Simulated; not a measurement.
# BAs (F-43m) under uniaxial strain along [001], part 2 of 3

Wanted: the shifts of the zone-centre modes of BAs (F-43m) with strain.

DFT LDA, scalar-relativistic, plane waves, PAW; PAW set soft_1.

So far. Step 3 (Tight relaxation): The forces vanish by symmetry and the pressure is 0.009 GPa, within the tolerances set. The cell now holds 13.24 Å³/atom.

**4. Modes at rest**

The modes at rest are the reference of the series, and the response to a field gives the dielectric tensor and the Born charges.

File input.yaml:

```yaml
crystal:
  lattice:
    - [0.0, 2.3658309558, 2.3658309558]
    - [2.3658309558, 0.0, 2.3658309558]
    - [2.3658309558, 2.3658309558, 0.0]
  atoms:
    - { symbol: B, position: [0.0, 0.0, 0.0] }
    - { symbol: As, position: [0.75, 0.75, 0.75] }
kpoints:
  mp_grid: { grid: [12, 12, 12] }
hamiltonian:
  xc: lda
  pseudopotentials: { kind: paw, paw: { folder: soft_1 }, xc_functional: pbe }
scf:
  occupations: { method: fixed }
output:
  eigenvalues: true
phonons:
  method: dfpt
  dielectric: true
  rigid_motions: translations
```

The run is started by

```console
> dft run input.yaml --threads 4 --pin off --max-ram 10240MiB --backend cpu --events-out ev --progress --plain --runs-dir out
```

Numbers of over 12 decimals in the logs are rounded to 6 here.

The program printed:

```text
[...]
Crystal: 2 atoms, lattice volume = 26.484 Å³
Basis set: ecut = 420 eV, 531 PW (Γ), exchange–correlation on 48×48×48 points (8 copies of the dense FFT grid, shifted against one another)
Bands: 13, of which v1, the nominal top of the filled ones, is band 9 counted from 1 (8 counted from 0)
Symmetry: 24 space group operations
k-points: 280 of 1728 (irreducible under 4 space group operations, time reversal used)
[...]
SCF iter   1: F=—  HF=-4924.241075 eV  |F-HF|=—  |Δ(HF+E_count)|=         —  Δρ=7.89e-2  dr2=2.11e0  ethr=3.10e-3  ⟨swp⟩=4.4  Hψ=18549  notcnv=0  defer=333
[...]
SCF iter   8: F=-4923.535285 eV  HF=-4923.535285 eV  |F-HF|=1.18e-11  |Δ(HF+E_count)|=   1.14e-9  Δρ=3.30e-7  dr2=1.01e-11  ethr=1.00e-12  ⟨swp⟩=6.6  Hψ=25140  notcnv=0
SCF 1 converged in 8 iterations: F = -4923.535285 eV  dr2 = 1.01e-11
[...]
NSCF: frozen V_eff on 1 k-points
DFPT response loops at Γ: preconditioner auto → none (the input reference at scf.mixing.eps_inf says where Resta's filter doesn't serve); β = 0.50; Broyden in place of MSR1
── the response to a field inside a basis, on 12×12×12 k-points: an SCF that follows is theirs, and a resumed run solves both again ──
Bands: 10, of which v1, the nominal top of the filled ones, is band 9 counted from 1 (8 counted from 0)
k-points: 182 of 1728 (irreducible under 6 space group operations, time reversal used)
[...]
Eigensolver: Dense (182 Hₖ)
SCF iter   1: F=—  HF=-4923.534928 eV  |F-HF|=—  |Δ(HF+E_count)|=         —  Δρ=1.39e-4  dr2=1.23e-6  ethr=1.00e-1
[...]
SCF iter   3: F=-4923.534928 eV  HF=-4923.534928 eV  |F-HF|=4.75e-8  |Δ(HF+E_count)|=   1.30e-7  Δρ=1.53e-5  dr2=3.68e-8  ethr=2.28e-9
SCF 1 converged in 3 iterations: F = -4923.534928 eV  dr2 = 3.68e-8
[...]
SCF converged after 8 iterations
Free energy (F): -4923.535285 eV
[...]
Internal energy: -4923.535285 eV  (E = F + TS)
E sigma→0 (E₀):  -4923.535285 eV
Fermi energy:    10.861208 eV
[...]
--- Band table (eV; the first three rows and the last of 280) ---
  k-point 0: bands = [... 5 lower, -4.7898, 10.8612, 10.8612, 10.8612, 14.1508, 14.1508, 14.1508, 15.8722]
  k-point 1: bands = [... 5 lower, -4.6732, 9.8150, 10.6356, 10.6356, 14.3291, 14.4468, 14.4468, 16.4569]
  k-point 2: bands = [... 5 lower, -4.3270, 7.8675, 10.1604, 10.1604, 14.2543, 15.0589, 15.0589, 17.7116]
  k-point 279: bands = [... 5 lower, -0.3559, 2.8085, 5.1897, 5.4934, 16.0706, 16.8735, 17.6338, 18.0903]
--- Phonons (Γ-DFPT): 2 representative perturbations + reference, on 280 of 1728 k-points (Σ response iterations 6) ---
  k mesh reduced under 4 symmetry operations, with k and −k counted as one. Each operation leaves every solved perturbation unchanged. A smaller set is not considered because the run solves the response to a homogeneous field
  ASR residual: 2.639e-4 → 0.000e0 eV/Å²; symmetrization residual: 7.042e-7 eV/Å²
  ASR residual per site (eV/Å²): 1.03e-4 2.64e-4
  Γ frequencies (cm⁻¹): 0.00 0.00 0.00 699.93 699.93 699.93
  ε∞ (high-frequency dielectric tensor):
        9.657827     0.000000    -0.000000
        0.000000     9.657827     0.000000
       -0.000000     0.000000     9.657827
  ε⁰ (static dielectric tensor: ions relaxed, cell fixed):
        9.774531     0.000000    -0.000000
        0.000000     9.774531     0.000000
       -0.000000     0.000000     9.774531
  ε⁰ − ε∞ (ionic part):
        0.116704     0.000000     0.000000
        0.000000     0.116704     0.000000
        0.000000     0.000000     0.116704
  softest optical mode at Γ: 699.93 cm⁻¹; the repairs (sum rule, projections) moved no ω² at Γ by more than (1.65 cm⁻¹)²
  Born effective charges Z* (e; rows j = field, columns β = displacement):
    site 0:
        -0.53917   -0.00000   -0.00000
         0.00000   -0.53917   -0.00000
        -0.00000   -0.00000   -0.53917
    site 1:
         0.53917    0.00000    0.00000
        -0.00000    0.53917    0.00000
         0.00000    0.00000    0.53917
  Z* charge neutrality: 3.559e-4 e pre-enforcement
  solved inside a basis spanned on kpoints, on 12×12×12 k-points, its susceptibility summed on 16×16×16: ε∞ is read to err by 2.8e-2, Z* by 1.6e-2 e (field_mesh: kpoints solves on kpoints); Z* is corrected for what the basis lacks
  optical modes at Γ without the LO–TO term, one row a degenerate level:
      ω (cm⁻¹)  modes    IR ((D/Å)²/amu)
        699.93      3             2.1298
  optical modes at Γ + LO–TO along q̂ = [1.0000, 0.0000, 0.0000]:
      ω (cm⁻¹)  modes    IR ((D/Å)²/amu)
        699.93      2             1.4199
        704.15      1             0.7099
  optical modes at Γ + LO–TO along q̂ = [0.0000, 1.0000, 0.0000]:
      ω (cm⁻¹)  modes    IR ((D/Å)²/amu)
        699.93      2             1.4199
        704.15      1             0.7099
  optical modes at Γ + LO–TO along q̂ = [0.0000, 0.0000, 1.0000]:
      ω (cm⁻¹)  modes    IR ((D/Å)²/amu)
        699.93      2             1.4199
        704.15      1             0.7099
```

Elapsed: 18 s, on 4 threads of Arm Neoverse V2, shared host; peak memory 0.65 GiB; 68 s of CPU time.

In the SCF lines HF is the Harris–Foulkes energy and dr2 the Hartree energy of the density residual, in eV; the loop may stop once dr2 is under the threshold and the program's other checks hold. Hψ counts applications of the Hamiltonian.

This step gave:

```yaml
sum_rule_residual_before_enforcement: 2.64e-4 eV/Å²
miss_of_the_charge_sum_rule: 3.56e-4 e
estimated_error_of_the_dielectric_tensor: 0.02750
estimated_error_of_the_born_charges: 0.01564 e
point_group: -43m
highest_optical_mode_at_the_zone_centre_no_lo_to_term: 699.9 cm⁻¹
lowest_optical_zone_centre_mode: 699.9 cm⁻¹
mean_high_frequency_dielectric_constant: 9.658
largest_born_charge_third_of_the_trace: -0.5392 e
mean_static_dielectric_constant: 9.774
top_of_the_zone_centre_spectrum_with_the_field: 704.1 cm⁻¹
```

Without the LO-TO term. Patterns of degenerate modes are one choice out of their space. The modes at Γ (shares of kinetic energy by element, %):

| mode | frequency (cm⁻¹) | symmetry | B % | As % |
| --- | --- | --- | --- | --- |
| 1 | 0.0 | acoustic | 13 | 87 |
| 2 | 0.0 | acoustic | 13 | 87 |
| 3 | 0.0 | acoustic | 13 | 87 |
| 4 | 699.9 | T2 | 87 | 13 |
| 5 | 699.9 | T2 | 87 | 13 |
| 6 | 699.9 | T2 | 87 | 13 |

Displacements in mode 6 (699.9 cm⁻¹), the largest set to 1:
```
B1   0.00  1.00  0.00
As2  0.00 -0.14  0.00
```

Optical modes at the zone centre, without and with the macroscopic field of the longitudinal modes; each column is sorted by frequency, so a row need not hold one and the same mode. Modes with and without the field, by row:

| rank among optical modes | no field (cm⁻¹) | q along (1, 0, 0) (cm⁻¹) |
| --- | --- | --- |
| 1 | 699.9 | 699.9 |
| 2 | 699.9 | 699.9 |
| 3 | 699.9 | 704.1 |

Born charge (rows field, columns displacement) (e), principal values of the symmetric part by kind of site:

| atom | atoms with these values | low | middle | high | mean |
| --- | --- | --- | --- | --- | --- |
| B1 | 1 | -0.5392 | -0.5392 | -0.5392 | -0.5392 |
| As2 | 1 | 0.5392 | 0.5392 | 0.5392 | 0.5392 |

In full for As2:

```
0.5392 0.0000 0.0000
0.0000 0.5392 0.0000
0.0000 0.0000 0.5392
```

High-frequency dielectric tensor:

```
9.66 0.00 0.00
0.00 9.66 0.00
0.00 0.00 9.66
```

Static dielectric tensor (ions relaxed, fixed cell):

```
9.77 0.00 0.00
0.00 9.77 0.00
0.00 0.00 9.77
```

Transverse modes. Infrared lines, with heights relative to the strongest:

| position (cm⁻¹) | label | relative intensity |
| --- | --- | --- |
| 700 | T2 | 100 |

Before it was imposed, the acoustic sum rule was missed by 2.6e-4 eV/Å² and the charge sum rule by 3.6e-4 e. Small misses are needed for a sound result but don't prove that mesh and cutoff are converged. The lowest optical mode is real, 700 cm⁻¹.

**5. A member of the series: uniaxial strain of +4 % along [001]**

The cell takes a uniaxial strain of +4 % along [001]. The strained length and the angles are held, while the rest of the cell and the atoms relax.

input.yaml, the sections that differ from step 4:

```yaml
crystal:
  lattice:
    - [0.0, 2.3526282578, 2.4604641941]
    - [2.3526282578, 0.0, 2.4604641941]
    - [2.3526282578, 2.3526282578, 0.0]
  atoms:
    - { symbol: B, position: [0.0, 0.0, 0.0] }
    - { symbol: As, position: [0.75, 0.75, 0.75] }
  conventional_axes: [[-1, 1, 1], [1, -1, 1], [1, 1, -1]]
scf:
  occupations: { method: gaussian, width: 0.02 }
output:
  forces: true
  stress: true
  eigenvalues: true
relax:
  adjacent_minimum: "off"
  f_tol: 0.001
  max_steps: 60
  cell: { stress_tol: 0.01, fix: [c, angles] }
# kpoints, hamiltonian: as in step 4
# phonons: removed
```

The program printed:

```text
[...]
Crystal: 2 atoms, lattice volume = 27.237 Å³
Basis set: ecut = 420 eV, 533 PW (Γ)
Bands: 13, of which v1, the nominal top of the filled ones, is band 9 counted from 1 (8 counted from 0)
Symmetry: 8 space group operations
[...]
k-points: 163 of 1728 (time reversal used)
[...]
k-point 162: bands = [... 5 lower, -1.0680, 1.7945, 6.6919, 6.6919, 12.2105, 12.2626, 21.7135, 21.7135]
--- Relaxed structure (3 steps of the walk, 3 accepted, 1 SCFs on fresh bases) ---
[...]
cell:  # Å, volume = 27.1486 Å³
    - [0, 2.348824, 2.4604641941]
    - [2.348824, 0, 2.4604641941]
    - [2.348824, 2.348824, 0]
  atoms:
    - { symbol: B, position: [0, 0, 0] }
    - { symbol: As, position: [0.75, 0.75, 0.75] }
[key lines of the parts left out:]
SCF converged after 5 iterations
Free energy (F): -4923.501307 eV
Fermi energy:    11.023898 eV
P = ⅓ Tr σ = -3.4653 GPa (-34.653 kbar)
```

Elapsed: 6.2 s, on 4 threads; peak memory 0.39 GiB.

Relaxation path:

| step | energy less that of the first step (eV) | largest force component (eV/Å) | pressure (GPa) | volume (Å³) |
| --- | --- | --- | --- | --- |
| 1 | 0.0000 | 0.0000 | -3.89 | 27.24 |
| 2 | -0.0002 | 0.0000 | -3.52 | 27.16 |
| 3 | -0.0002 | 0.0000 | -3.46 | 27.15 |
| 4* | -0.0002 | 0.0000 | -3.47 | 27.15 |

Relaxation steps marked * repeat the geometry before them on a plane-wave basis chosen anew for their cell, so energy and pressure can jump there.

The run keeps the 8 symmetry operations that it works with, so distortions that break them were not tested.

| conventional cell, symmetrised | before | after | change |
| --- | --- | --- | --- |
| a (Å) | 3.327 | 3.322 | -0.2 % |
| b (Å) | 3.327 | 3.322 | -0.2 % |
| c (Å) | 4.921 | 4.921 | +0.0 % |
| volume (Å³/atom) | 13.62 | 13.57 | -0.3 % |

Final coordinates:

```xyz
2
Lattice="0.0000 2.3488 2.4605 2.3488 0.0000 2.4605 2.3488 2.3488 0.0000" Properties=species:S:1:pos:R:3 pbc="T T T"
B     0.0000    0.0000    0.0000
As    3.5232    3.5232    3.6907
```

Numbers from this step:

```yaml
pressure: -3.465 GPa
gap_on_the_k_mesh: 0.7831 eV
volume_per_atom: 13.57 Å³
```

The forces vanish by symmetry.

The cell shrank by 0.3 % in volume.

**6. Zone-centre modes of the member: uniaxial strain of +4 % along [001]**

The zone-centre modes follow for uniaxial strain of +4 % along [001], with the response to a field.

input.yaml, the sections that differ from step 5:

```yaml
crystal:
  lattice:
    - [0.0, 2.3488240303, 2.4604641941]
    - [2.3488240303, 0.0, 2.4604641941]
    - [2.3488240303, 2.3488240303, 0.0]
  atoms:
    - { symbol: B, position: [0.0, 0.0, 0.0] }
    - { symbol: As, position: [0.75, 0.75, 0.75] }
scf:
  occupations: { method: fixed }
output:
  eigenvalues: true
phonons:
  method: dfpt
  dielectric: true
  rigid_motions: translations
# kpoints, hamiltonian: as in step 5
# relax: removed
```

The program printed:

```text
[...]
Crystal: 2 atoms, lattice volume = 27.149 Å³
Basis set: ecut = 420 eV, 533 PW (Γ), exchange–correlation on 48×48×48 points (8 copies of the dense FFT grid, shifted against one another)
Bands: 13, of which v1, the nominal top of the filled ones, is band 9 counted from 1 (8 counted from 0)
Symmetry: 8 space group operations
k-points: 868 of 1728 (irreducible under 1 space group operation, time reversal used)
[...]
SCF iter   1: F=—  HF=-4924.156006 eV  |F-HF|=—  |Δ(HF+E_count)|=         —  Δρ=7.53e-2  dr2=1.98e0  ethr=3.10e-3  ⟨swp⟩=4.3  Hψ=57416  notcnv=0  defer=1104
[...]
SCF iter   8: F=-4923.501308 eV  HF=-4923.501308 eV  |F-HF|=2.82e-11  |Δ(HF+E_count)|=   1.44e-9  Δρ=3.50e-7  dr2=1.49e-11  ethr=1.00e-12  ⟨swp⟩=6.9  Hψ=77108  notcnv=0
SCF 1 converged in 8 iterations: F = -4923.501308 eV  dr2 = 1.49e-11
[...]
Bands: 10, of which v1, the nominal top of the filled ones, is band 9 counted from 1 (8 counted from 0)
k-points: 468 of 1728 (irreducible under 2 space group operations, time reversal used)
[...]
Eigensolver: Dense (468 Hₖ)
SCF iter   1: F=—  HF=-4923.501228 eV  |F-HF|=—  |Δ(HF+E_count)|=         —  Δρ=1.40e-4  dr2=1.30e-6  ethr=1.00e-1
[...]
SCF iter   3: F=-4923.501228 eV  HF=-4923.501228 eV  |F-HF|=4.92e-8  |Δ(HF+E_count)|=   1.52e-7  Δρ=1.54e-5  dr2=3.97e-8  ethr=2.38e-9
SCF 1 converged in 3 iterations: F = -4923.501228 eV  dr2 = 3.97e-8
[...]
SCF converged after 8 iterations
Free energy (F): -4923.501308 eV
[...]
Internal energy: -4923.501308 eV  (E = F + TS)
E sigma→0 (E₀):  -4923.501308 eV
Fermi energy:    10.632498 eV
[...]
--- Band table (eV; the first three rows and the last of 868) ---
  k-point 0: bands = [... 5 lower, -4.9486, 10.1576, 10.6325, 10.6325, 13.6469, 13.6469, 13.9410, 15.1385]
  k-point 1: bands = [... 5 lower, -4.8344, 9.3924, 10.1369, 10.4217, 13.7761, 13.9432, 14.2137, 15.7724]
  k-point 2: bands = [... 5 lower, -4.4958, 7.5179, 9.6102, 9.9838, 13.6765, 14.5759, 14.7298, 17.0932]
  k-point 867: bands = [... 5 lower, -2.0859, 1.7079, 8.3708, 8.9399, 13.0349, 15.1924, 15.4379, 19.2255]
[...]
k mesh reduced under 1 symmetry operation, with k and −k counted as one. Each operation leaves every solved perturbation unchanged. A smaller set is not considered because the run solves the response to a homogeneous field
  ASR residual: 2.755e-4 → 0.000e0 eV/Å²; symmetrization residual: 1.045e-6 eV/Å²
  ASR residual per site (eV/Å²): 1.41e-4 2.76e-4
  Γ frequencies (cm⁻¹): 0.00 0.00 0.00 678.03 681.77 681.77
  ε∞ (high-frequency dielectric tensor):
        9.536974    -0.000000     0.000000
       -0.000000     9.536974     0.000000
        0.000000     0.000000    10.376118
  ε⁰ (static dielectric tensor: ions relaxed, cell fixed):
        9.634424    -0.000000    -0.000000
       -0.000000     9.634424     0.000000
       -0.000000     0.000000    10.446363
  ε⁰ − ε∞ (ionic part):
        0.097450    -0.000000    -0.000000
       -0.000000     0.097450     0.000000
       -0.000000     0.000000     0.070245
[...]
Born effective charges Z* (e; rows j = field, columns β = displacement):
    site 0:
        -0.48589    0.00000    0.00000
         0.00000   -0.48589   -0.00000
         0.00000   -0.00000   -0.41027
    site 1:
         0.48589   -0.00000    0.00000
         0.00000    0.48589    0.00000
        -0.00000    0.00000    0.41027
  Z* charge neutrality: 1.463e-4 e pre-enforcement
[...]
optical modes at Γ without the LO–TO term, one row a degenerate level:
      ω (cm⁻¹)  modes    IR ((D/Å)²/amu)
        678.03      1             0.4111
        681.77      2             1.1531
  optical modes at Γ + LO–TO along q̂ = [1.0000, 0.0000, 0.0000]:
      ω (cm⁻¹)  modes    IR ((D/Å)²/amu)
        678.03      1             0.4111
        681.77      1             0.5766
        685.24      1             0.5766
  optical modes at Γ + LO–TO along q̂ = [0.0000, 1.0000, 0.0000]:
      ω (cm⁻¹)  modes    IR ((D/Å)²/amu)
        678.03      1             0.4111
        681.77      1             0.5766
        685.24      1             0.5766
  optical modes at Γ + LO–TO along q̂ = [0.0000, 0.0000, 1.0000]:
      ω (cm⁻¹)  modes    IR ((D/Å)²/amu)
        680.32      1             0.4111
        681.77      2             1.1531
```

Wall time 62 s (4 threads); peak memory 1.3 GiB; 3.8 min of CPU time.

This step gave:

- sum-rule residual before enforcement: 2.76e-4 eV/Å²
- miss of the charge sum rule: 1.46e-4 e
- estimated error of the dielectric tensor: 0.02889
- estimated error of the Born charges: 0.01549 e
- point group: -42m
- highest optical mode at the zone centre (no LO-TO term): 681.8 cm⁻¹
- lowest optical zone-centre mode: 678.0 cm⁻¹
- mean high-frequency dielectric constant: 9.817
- largest Born charge (third of the trace): -0.4607 e
- mean static dielectric constant: 9.905
- top of the zone-centre spectrum with the field: 685.2 cm⁻¹

Without the LO-TO term. Patterns of degenerate modes are one choice out of their space. The modes at Γ (shares of kinetic energy by element, %):

| mode | frequency (cm⁻¹) | symmetry | B % | As % |
| --- | --- | --- | --- | --- |
| 1 | 0.0 | acoustic | 13 | 87 |
| 2 | 0.0 | acoustic | 13 | 87 |
| 3 | 0.0 | acoustic | 13 | 87 |
| 4 | 678.0 | B2 | 87 | 13 |
| 5 | 681.8 | E | 87 | 13 |
| 6 | 681.8 | E | 87 | 13 |

Transverse modes. Lines of the infrared spectrum (strongest = 100):

| position (cm⁻¹) | label | relative intensity |
| --- | --- | --- |
| 678 | B2 | 36 |
| 682 | E | 100 |

Without the LO-TO term the lowest optical mode is real, 678 cm⁻¹, and the highest lies at 681.8 cm⁻¹.

Between step 4 and this run (strain 4 %) the value for the highest optical mode at the zone centre (no LO-TO term) moves from 700 cm⁻¹ to 682 cm⁻¹ (-3 %).

**7. A member of the series: uniaxial strain of -4 % along [001]**

The cell takes a uniaxial strain of -4 % along [001]. The strained length and the angles are held, while the rest of the cell and the atoms relax.

input.yaml, the sections that differ from step 6:

```yaml
crystal:
  lattice:
    - [0.0, 2.3820409394, 2.2711977174]
    - [2.3820409394, 0.0, 2.2711977174]
    - [2.3820409394, 2.3820409394, 0.0]
  atoms:
    - { symbol: B, position: [0.0, 0.0, 0.0] }
    - { symbol: As, position: [0.75, 0.75, 0.75] }
  conventional_axes: [[-1, 1, 1], [1, -1, 1], [1, 1, -1]]
scf:
  occupations: { method: gaussian, width: 0.02 }
output:
  forces: true
  stress: true
  eigenvalues: true
relax:
  adjacent_minimum: "off"
  f_tol: 0.001
  max_steps: 60
  cell: { stress_tol: 0.01, fix: [c, angles] }
# kpoints, hamiltonian: as in step 6
# phonons: removed
```

The program printed:

```text
[...]
Crystal: 2 atoms, lattice volume = 25.774 Å³
Basis set: ecut = 420 eV, 515 PW (Γ)
Bands: 13, of which v1, the nominal top of the filled ones, is band 9 counted from 1 (8 counted from 0)
Symmetry: 8 space group operations
[...]
k-points: 163 of 1728 (time reversal used)
[...]
k-point 162: bands = [... 5 lower, 0.0293, 2.8166, 6.6128, 6.6128, 12.0870, 12.2032, 22.9738, 22.9738]
--- Relaxed structure (3 steps of the walk, 3 accepted, 1 SCFs on fresh bases) ---
[...]
cell:  # Å, volume = 25.9054 Å³
    - [0, 2.388103, 2.2711977174]
    - [2.388103, 0, 2.2711977174]
    - [2.388103, 2.388103, 0]
  atoms:
    - { symbol: B, position: [0, 0, 0] }
    - { symbol: As, position: [0.750000, 0.750000, 0.750000] }
[key lines of the parts left out:]
SCF converged after 5 iterations
Free energy (F): -4923.501185 eV
Fermi energy:    11.696439 eV
P = ⅓ Tr σ = 3.3666 GPa (33.666 kbar)
```

It took 5.1 s on 4 threads; peak memory 0.38 GiB; 19 s of CPU time.

Relaxation path:

| step | energy less that of the first step (eV) | largest force component (eV/Å) | pressure (GPa) | volume (Å³) |
| --- | --- | --- | --- | --- |
| 1 | 0.0000 | 0.0000 | 4.19 | 25.77 |
| 2 | -0.0003 | 0.0000 | 3.57 | 25.87 |
| 3 | -0.0003 | 0.0000 | 3.36 | 25.91 |
| 4* | -0.0004 | 0.0000 | 3.37 | 25.91 |

Relaxation steps marked * repeat the geometry before them on a plane-wave basis chosen anew for their cell, so energy and pressure can jump there.

Forces are held to the 8 operations that the run works with; a distortion that breaks them can't arise in this run.

| conventional cell, symmetrised | before | after | change |
| --- | --- | --- | --- |
| a (Å) | 3.369 | 3.377 | +0.3 % |
| b (Å) | 3.369 | 3.377 | +0.3 % |
| c (Å) | 4.542 | 4.542 | -0.0 % |
| volume (Å³/atom) | 12.89 | 12.95 | +0.5 % |

The relaxed structure:

```
B As
1.0
     0.00000    2.38810    2.27120
     2.38810    0.00000    2.27120
     2.38810    2.38810    0.00000
B As
1 1
Direct
  0.00000 0.00000 0.00000
  0.75000 0.75000 0.75000
```

Numbers from this step:

```
pressure          : 3.367 GPa
gap on the k-mesh : 0.3305 eV
volume per atom   : 12.95 Å³
```

The forces vanish by symmetry.

(Part 2 of 3 ends here.)

[Logs are printed without paths, hosts, clocks, repeated set-up lines and the standing remarks that a program may print on its own settings, such as how far it seeks lower states.]

[Hosts, paths, dates, database ids (printed as entryN), source tags and the programs' standing remarks are cut or masked in the printed files.]
